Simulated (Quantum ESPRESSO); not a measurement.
# Bilayer T-ZrS2: surface electronic structure, part 2 of 5

Aim: the bands that angle-resolved photoemission would see on bilayer T-ZrS2, and the vacuum level.

Quantum ESPRESSO 7.5; DFT, PBEsol, plane waves, ultrasoft GBRV pseudopotentials, scalar-relativistic (the session's first sound run).

So far, gap on the k-mesh (eV): step 2 (relaxing the atoms) 0.968.

**3. Self-consistent run**

The self-consistent run comes first.

The input, scf.in:

```
&control
  calculation = 'scf'
  prefix = 'pes'
  outdir = './tmp'
  pseudo_dir = './pp'
  tprnfor = .true.
/
&system
  ibrav = 0
  nat = 6
  ntyp = 2
  ecutwfc = 40.0
  ecutrho = 200.0
  occupations = 'smearing'
  nbnd = 33
  smearing = 'fd'
  degauss = 0.00147
/
&electrons
  conv_thr = 3.6e-08
  mixing_beta = 0.3
  electron_maxstep = 120
  mixing_mode = 'local-TF'
/
ATOMIC_SPECIES
S 32.0600 s_pbesol_v1.4.uspp.F.UPF
Zr 91.2240 zr_pbesol_v1.uspp.F.UPF
CELL_PARAMETERS angstrom
 3.629999010 0.000000000 0.000000000
 -1.814999510 3.143669900 0.000000000
 0.000000000 0.000000000 23.765639840
ATOMIC_POSITIONS crystal
S 0.333333330 0.666666670 0.677352360
Zr 0.000000000 0.000000000 0.616735210
S 0.666666670 0.333333330 0.556102420
S 0.333333330 0.666666670 0.443897580
Zr 0.000000000 0.000000000 0.383264790
S 0.666666670 0.333333330 0.322647640
K_POINTS automatic
12 12 1 0 0 0
```

Launch:

```bash
> OMP_NUM_THREADS=1 mpirun -n 4 pw.x -nk 4 -in scf.in > scf.out
```

The program printed:

```text
[banner, memory and clock lines left out]
Program PWSCF v.7.5 starts

          URL

     Message from routine setup:
     using ibrav=0 with symmetry is DISCOURAGED, use correct ibrav instead

     G-vector sticks info

     bravais-lattice index     =            0
     lattice parameter (alat)  =       6.8597  a.u.
     unit-cell volume          =    1830.1621 (a.u.)^3
     number of atoms/cell      =            6
     number of atomic types    =            2
     number of electrons       =        48.00
     number of Kohn-Sham states=           33
     kinetic-energy cutoff     =      40.0000  Ry
     charge density cutoff     =     200.0000  Ry
     scf convergence threshold =      3.6E-08
     mixing beta               =       0.3000
     number of iterations used =            8  local-TF  mixing
     Exchange-correlation= SLA  PW   PSX  PSC
                           (   1   4  10   8   0   0   0)

     celldm(1)=   6.859704  celldm(2)=   0.000000  celldm(3)=   0.000000
     celldm(4)=   0.000000  celldm(5)=   0.000000  celldm(6)=   0.000000

     crystal axes: (cart. coord. in units of alat)
               a(1) = (   1.000000   0.000000   0.000000 )
               a(2) = (  -0.500000   0.866025   0.000000 )
               a(3) = (   0.000000   0.000000   6.547010 )

     reciprocal axes: (cart. coord. in units 2 pi/alat)
               b(1) = (  1.000000  0.577351 -0.000000 )
               b(2) = (  0.000000  1.154701  0.000000 )
               b(3) = (  0.000000 -0.000000  0.152741 )

     PseudoPot. # 1 for S  read from file:
     ./pp/s_pbesol_v1.4.uspp.F.UPF
     Pseudo is Ultrasoft + core correction, Zval =  6.0
     Generated by new atomic code, or converted to UPF format
     Using radial grid of  907 points,  6 beta functions with:
                l(1) =   0
                l(2) =   0
                l(3) =   1
                l(4) =   1
                l(5) =   2
                l(6) =   2
     Q(r) pseudized with  8 coefficients,  rinner =    1.300   1.300   1.300
                                                       1.300   1.300

     PseudoPot. # 2 for Zr read from file:
     ./pp/zr_pbesol_v1.uspp.F.UPF
     Pseudo is Ultrasoft + core correction, Zval = 12.0
     Generated by new atomic code, or converted to UPF format
     Using radial grid of  887 points,  6 beta functions with:
                l(1) =   0
                l(2) =   0
                l(3) =   1
                l(4) =   1
                l(5) =   2
                l(6) =   2
     Q(r) pseudized with  6 coefficients,  rinner =    1.200   1.200   1.200
                                                       1.200   1.200

     atomic species   valence    mass     pseudopotential
     S                 6.00    32.06000     S ( 1.00)
     Zr               12.00    91.22400     Zr( 1.00)

     12 Sym. Ops., with inversion, found

   Cartesian axes

     site n.     atom                  positions (alat units)
         1        S      tau(   1) = (  -0.0000000   0.5773500   4.4346327  )
         2        Zr     tau(   2) = (   0.0000000   0.0000000   4.0377716  )
         3        S      tau(   3) = (   0.5000000   0.2886750   3.6408081  )
         4        S      tau(   4) = (  -0.0000000   0.5773500   2.9062019  )
         5        Zr     tau(   5) = (   0.0000000   0.0000000   2.5092384  )
         6        S      tau(   6) = (   0.5000000   0.2886750   2.1123773  )

     number of k points=    19  Fermi-Dirac smearing, width (Ry)=  0.0015
                       cart. coord. in units 2pi/alat
        k(    1) = (   0.0000000   0.0000000   0.0000000), wk =   0.0138889
        k(    2) = (   0.0000000   0.0962251   0.0000000), wk =   0.0833333
        k(    3) = (   0.0000000   0.1924502   0.0000000), wk =   0.0833333
        k(    4) = (   0.0000000   0.2886753   0.0000000), wk =   0.0833333
        k(    5) = (   0.0000000   0.3849004   0.0000000), wk =   0.0833333
        k(    6) = (   0.0000000   0.4811254   0.0000000), wk =   0.0833333
        k(    7) = (   0.0000000  -0.5773505   0.0000000), wk =   0.0416667
        k(    8) = (   0.0833333   0.1443376   0.0000000), wk =   0.0833333
        k(    9) = (   0.0833333   0.2405627   0.0000000), wk =   0.1666667
        k(   10) = (   0.0833333   0.3367878   0.0000000), wk =   0.1666667
        k(   11) = (   0.0833333   0.4330129   0.0000000), wk =   0.1666667
        k(   12) = (   0.0833333   0.5292380   0.0000000), wk =   0.1666667
        k(   13) = (   0.1666667   0.2886753   0.0000000), wk =   0.0833333
        k(   14) = (   0.1666667   0.3849004   0.0000000), wk =   0.1666667
        k(   15) = (   0.1666667   0.4811254   0.0000000), wk =   0.1666667
        k(   16) = (   0.1666667   0.5773505   0.0000000), wk =   0.0833333
        k(   17) = (   0.2500000   0.4330129   0.0000000), wk =   0.0833333
        k(   18) = (   0.2500000   0.5292380   0.0000000), wk =   0.1666667
        k(   19) = (   0.3333333   0.5773505   0.0000000), wk =   0.0277778

     Dense  grid:    87575 G-vectors     FFT dimensions: (  32,  32, 216)

     Smooth grid:    62575 G-vectors     FFT dimensions: (  27,  27, 192)

     Initial potential from superposition of free atoms

     starting charge      47.9959, renormalised to      48.0000

     negative rho (up, down):  1.189E-01 0.000E+00
     Starting wfcs are   42 randomized atomic wfcs

     per-process dynamical memory:    83.8 Mb

     Self-consistent Calculation

     iteration #  1     ecut=    40.00 Ry     beta= 0.30
     Davidson diagonalization with overlap
     ethr =  1.00E-02,  avg # of iterations =  2.9

     Threshold (ethr) on eigenvalues was too large:
     Diagonalizing with lowered threshold

     Davidson diagonalization with overlap
     ethr =  6.84E-04,  avg # of iterations =  1.6

     negative rho (up, down):  1.186E-01 0.000E+00

     total energy              =    -295.04722371 Ry
     estimated scf accuracy    <       0.33697995 Ry

     iteration #  2     ecut=    40.00 Ry     beta= 0.30
     Davidson diagonalization with overlap
     ethr =  7.02E-04,  avg # of iterations =  1.0

     negative rho (up, down):  1.199E-01 0.000E+00

     total energy              =    -294.96319701 Ry
     estimated scf accuracy    <       0.19390261 Ry

     iteration #  3     ecut=    40.00 Ry     beta= 0.30
     Davidson diagonalization with overlap
     ethr =  4.04E-04,  avg # of iterations =  2.5

     negative rho (up, down):  1.222E-01 0.000E+00

     total energy              =    -294.99696634 Ry
     estimated scf accuracy    <       0.02097197 Ry

     iteration #  4     ecut=    40.00 Ry     beta= 0.30
[...]
estimated scf accuracy    <       0.00197071 Ry

     iteration #  8     ecut=    40.00 Ry     beta= 0.30
     Davidson diagonalization with overlap
     ethr =  4.11E-06,  avg # of iterations =  1.0

     negative rho (up, down):  1.235E-01 0.000E+00

     total energy              =    -294.99602501 Ry
     estimated scf accuracy    <       0.00171021 Ry

     iteration #  9     ecut=    40.00 Ry     beta= 0.30
     Davidson diagonalization with overlap
     ethr =  3.56E-06,  avg # of iterations =  2.0

     negative rho (up, down):  1.249E-01 0.000E+00

     total energy              =    -294.99629023 Ry
     estimated scf accuracy    <       0.00032303 Ry

     iteration # 10     ecut=    40.00 Ry     beta= 0.30
     Davidson diagonalization with overlap
     ethr =  6.73E-07,  avg # of iterations =  2.1

     negative rho (up, down):  1.250E-01 0.000E+00

     total energy              =    -294.99627317 Ry
     estimated scf accuracy    <       0.00022682 Ry

     iteration # 11     ecut=    40.00 Ry     beta= 0.30
     Davidson diagonalization with overlap
     ethr =  4.73E-07,  avg # of iterations =  2.0

     negative rho (up, down):  1.246E-01 0.000E+00

     total energy              =    -294.99630673 Ry
     estimated scf accuracy    <       0.00001725 Ry

     iteration # 12     ecut=    40.00 Ry     beta= 0.30
     Davidson diagonalization with overlap
     ethr =  3.59E-08,  avg # of iterations =  2.6

     negative rho (up, down):  1.240E-01 0.000E+00

     total energy              =    -294.99632090 Ry
     estimated scf accuracy    <       0.00000890 Ry

     iteration # 13     ecut=    40.00 Ry     beta= 0.30
     Davidson diagonalization with overlap
     ethr =  1.85E-08,  avg # of iterations =  2.2

     negative rho (up, down):  1.243E-01 0.000E+00

     total energy              =    -294.99632511 Ry
     estimated scf accuracy    <       0.00001113 Ry

     iteration # 14     ecut=    40.00 Ry     beta= 0.30
     Davidson diagonalization with overlap
     ethr =  1.85E-08,  avg # of iterations =  2.0

     negative rho (up, down):  1.242E-01 0.000E+00

     total energy              =    -294.99632626 Ry
     estimated scf accuracy    <       0.00000243 Ry

     iteration # 15     ecut=    40.00 Ry     beta= 0.30
     Davidson diagonalization with overlap
     ethr =  5.06E-09,  avg # of iterations =  2.0

     negative rho (up, down):  1.242E-01 0.000E+00

     total energy              =    -294.99632626 Ry
     estimated scf accuracy    <       0.00000071 Ry

     iteration # 16     ecut=    40.00 Ry     beta= 0.30
     Davidson diagonalization with overlap
     ethr =  1.47E-09,  avg # of iterations =  2.0

     negative rho (up, down):  1.243E-01 0.000E+00

     total energy              =    -294.99632651 Ry
     estimated scf accuracy    <       0.00000038 Ry

     iteration # 17     ecut=    40.00 Ry     beta= 0.30
     Davidson diagonalization with overlap
     ethr =  7.99E-10,  avg # of iterations =  2.0

     negative rho (up, down):  1.243E-01 0.000E+00

     End of self-consistent calculation

          k = 0.0000 0.0000 0.0000 (  7735 PWs)   bands (ev):

   -48.3757 -48.3757 -26.5010 -26.5001 -26.3282 -26.3282 -26.3282 -26.3282
   -12.4276 -12.1567 -11.1996 -10.8535  -4.0641  -3.2523  -2.4616  -2.4616
    -2.4197  -2.4197  -1.1000   0.0894   0.1929   0.1929   0.3300   0.3300
     1.9059   1.9059   1.9431   1.9431   2.8281   3.0440   5.4289   5.4290
     5.7847

          k = 0.0000 0.0962 0.0000 (  7738 PWs)   bands (ev):

   -48.3742 -48.3742 -26.4964 -26.4956 -26.3492 -26.3492 -26.3327 -26.3327
   -12.3515 -12.0814 -11.2025 -10.8726  -3.9790  -3.1956  -2.6437  -2.5227
    -2.4206  -2.3702  -0.8357  -0.3371  -0.1560  -0.0342   0.1233   0.1878
     1.9713   2.0257   2.1686   2.2107   2.9163   3.1872   5.0805   5.3666
     5.3773

          k = 0.0000 0.1925 0.0000 (  7788 PWs)   bands (ev):

   -48.3701 -48.3701 -26.4840 -26.4833 -26.4058 -26.4057 -26.3448 -26.3447
   -12.1393 -11.8734 -11.2081 -10.9231  -3.7673  -3.0895  -2.9501  -2.5814
    -2.3217  -2.2484  -1.2904  -1.1421  -0.4274  -0.3912  -0.2499   0.1961
     1.9075   1.9537   2.6946   2.7035   3.1615   3.4686   4.8679   4.9683
     5.2908

          k = 0.0000 0.2887 0.0000 (  7820 PWs)   bands (ev):

   -48.3644 -48.3644 -26.4845 -26.4843 -26.4644 -26.4638 -26.3612 -26.3612
   -11.8451 -11.5920 -11.1993 -10.9784  -3.6281  -3.1072  -2.9465  -2.6275
    -2.2360  -2.1848  -2.1300  -1.8453  -0.7194  -0.5272  -0.3953   0.0220
     1.7136   1.7462   3.1309   3.1851   3.4477   3.7083   4.9158   5.2850
     5.3521

          k = 0.0000 0.3849 0.0000 (  7822 PWs)   bands (ev):

[...]
5.9330

          k = 0.0000 0.4811 0.0000 (  7826 PWs)   bands (ev):

[...]
6.2317

          k = 0.0000-0.5774 0.0000 (  7850 PWs)   bands (ev):

[...]
6.2295

          k = 0.0833 0.1443 0.0000 (  7763 PWs)   bands (ev):

[...]
5.3338

          k = 0.0833 0.2406 0.0000 (  7796 PWs)   bands (ev):

[...]
5.2869

          k = 0.0833 0.3368 0.0000 (  7823 PWs)   bands (ev):

[...]
5.4684

          k = 0.0833 0.4330 0.0000 (  7837 PWs)   bands (ev):

[...]
6.0910

          k = 0.0833 0.5292 0.0000 (  7832 PWs)   bands (ev):

[...]
6.4223

          k = 0.1667 0.2887 0.0000 (  7823 PWs)   bands (ev):

[...]
5.3351

          k = 0.1667 0.3849 0.0000 (  7839 PWs)   bands (ev):

[...]
5.9396

          k = 0.1667 0.4811 0.0000 (  7839 PWs)   bands (ev):

[...]
6.4280

          k = 0.1667 0.5774 0.0000 (  7829 PWs)   bands (ev):

[...]
6.3290

          k = 0.2500 0.4330 0.0000 (  7831 PWs)   bands (ev):

[...]
6.3975

          k = 0.2500 0.5292 0.0000 (  7829 PWs)   bands (ev):

   -48.3510 -48.3510 -26.5745 -26.5744 -26.4859 -26.4858 -26.4258 -26.4254
   -11.1838 -11.1040 -10.9630 -10.9321  -3.5652  -3.5434  -3.2066  -3.0374
    -2.5877  -2.3837  -1.8428  -1.7733  -1.7310  -1.5002  -1.1041  -1.0307
     2.4793   2.5438   3.2658   3.4848   3.6926   3.7286   5.3237   5.5222
     6.0957

          k = 0.3333 0.5774 0.0000 (  7821 PWs)   bands (ev):

   -48.3502 -48.3502 -26.5365 -26.5365 -26.5362 -26.5362 -26.4237 -26.4233
   -11.0674 -11.0674 -10.9824 -10.9824  -3.3075  -3.3075  -3.1606  -3.0538
    -3.0538  -2.7964  -1.6789  -1.6789  -1.5776  -1.4608  -1.4608  -1.1044
     2.6333   2.7245   3.3611   3.3611   3.5937   3.5937   5.5923   5.5925
     6.0191

     the Fermi energy is     0.8057 ev

!    total energy              =    -294.99632654 Ry
     estimated scf accuracy    <       0.00000003 Ry
     smearing contrib. (-TS)   =      -0.00000000 Ry
     internal energy E=F+TS    =    -294.99632654 Ry

     The total energy is F=E-TS. E is the sum of the following terms:
     one-electron contribution =   -1759.88459568 Ry
     hartree contribution      =     884.67848955 Ry
     xc contribution           =     -68.83641472 Ry
     ewald contribution        =     649.04619431 Ry

     convergence has been achieved in  17 iterations

     negative rho (up, down):  1.243E-01 0.000E+00

     Forces acting on atoms (cartesian axes, Ry/au):

     atom    1 type  1   force =     0.00000000    0.00000000    0.00357305
     atom    2 type  2   force =    -0.00000000   -0.00000000    0.00314229
     atom    3 type  1   force =     0.00000000    0.00000000   -0.00016777
     atom    4 type  1   force =     0.00000000    0.00000000    0.00016777
     atom    5 type  2   force =     0.00000000   -0.00000000   -0.00314229
     atom    6 type  1   force =     0.00000000    0.00000000   -0.00357305

     Total force =     0.006733     Total SCF correction =     0.000531

     XML data file, charge density, pseudopotentials, collected wavefunctions

                                        0.00s GPU  (     296 calls)
```

Run time: 43 s. Hardware: 4 MPI ranks of Intel Xeon Platinum 8559C (Emerald Rapids), shared host; 2.8 min of CPU time.

Numbers from this step:

```yaml
free_energy: -4013.6295 eV
fermi_energy: 0.8057 eV
gap_on_the_k_mesh: 0.9756 eV
```

**4. Planar potential and vacuum level**

pp.x writes the bare plus Hartree potential and average.x takes its planar mean, whose flat part in the vacuum is the vacuum level.

The input, pp.in:

```
&inputpp
  prefix = 'pes'
  outdir = './tmp'
  filplot = 'v.dat'
  plot_num = 11
/
```

The input, average.in:

```
1
v.dat
1.0
400
3
3.779
```

Launch:

```bash
> OMP_NUM_THREADS=1 pp.x -in pp.in > pp.out
> OMP_NUM_THREADS=1 average.x < average.in > average.out
```

The program printed:

```text
[banner, memory and clock lines left out]
Program POST-PROC v.7.5 starts

          URL

     ./tmp/pes.save/

     IMPORTANT: XC functional enforced from input :
     Exchange-correlation= PBESOL
                           (   1   4  10   8   0   0   0)
     Any further DFT definition will be discarded
     Please, verify this is what you really want

     G-vector sticks info

     negative rho (up, down):  1.243E-01 0.000E+00

     Calling punch_plot, plot_num =  11
     Writing data to file  v.dat
     Message from routine chdens:
     namelist plot not found or invalid, exiting
```

Elapsed: 3.6 s, on 1 MPI rank.

Numbers from this step:

```
ionisation potential, upper face                                    : 6.359 eV
upper vacuum level less the lowest empty level (Kohn–Sham affinity) : 5.383 eV
ionisation potential, lower face                                    : 6.359 eV
```

The planar mean, electrostatic potential oscillates, so the rows of the table below give means over windows of 1.81 Å about each position, cut where the curve ends. Its maxima inside the range that stand out by 2 % of the span (Å: eV): 8.3: -5.83, 9.9: -5.88, 11.9: 5.21, 13.8: -5.88, 15.5: -5.83. Its minima: 7.7: -9.40, 9.1: -20.3, 10.5: -9.44, 13.3: -9.44, 14.7: -20.3, 16.0: -9.40.

From the valence-band maximum. Table of planar mean, electrostatic potential by z; means over each step:

| z (Å) | planar mean, electrostatic potential (eV) |
| --- | --- |
| 0.91 | 6.36 |
| 2.71 | 6.36 |
| 4.52 | 6.35 |
| 6.33 | 4.60 |
| 8.14 | -9.56 |
| 9.95 | -10.6 |
| 11.76 | 2.67 |
| 13.57 | -8.45 |
| 15.38 | -11.4 |
| 17.20 | 3.08 |
| 19.00 | 6.35 |
| 20.81 | 6.36 |
| 22.62 | 6.36 |

(Continued in part 3 of 5.)

[Logs are printed without paths, hosts, clocks, repeated set-up lines and the standing remarks that a program may print on its own settings, such as how far it seeks lower states.]

[Hosts, paths, dates, database ids (printed as entryN), source tags and the programs' standing remarks are cut or masked in the printed files.]

[Maps of the electrostatic potential energy from the unnamed code leave out the sawtooth potential of an applied field or a dipole correction, so their vacuum need not be flat; work functions include it.]
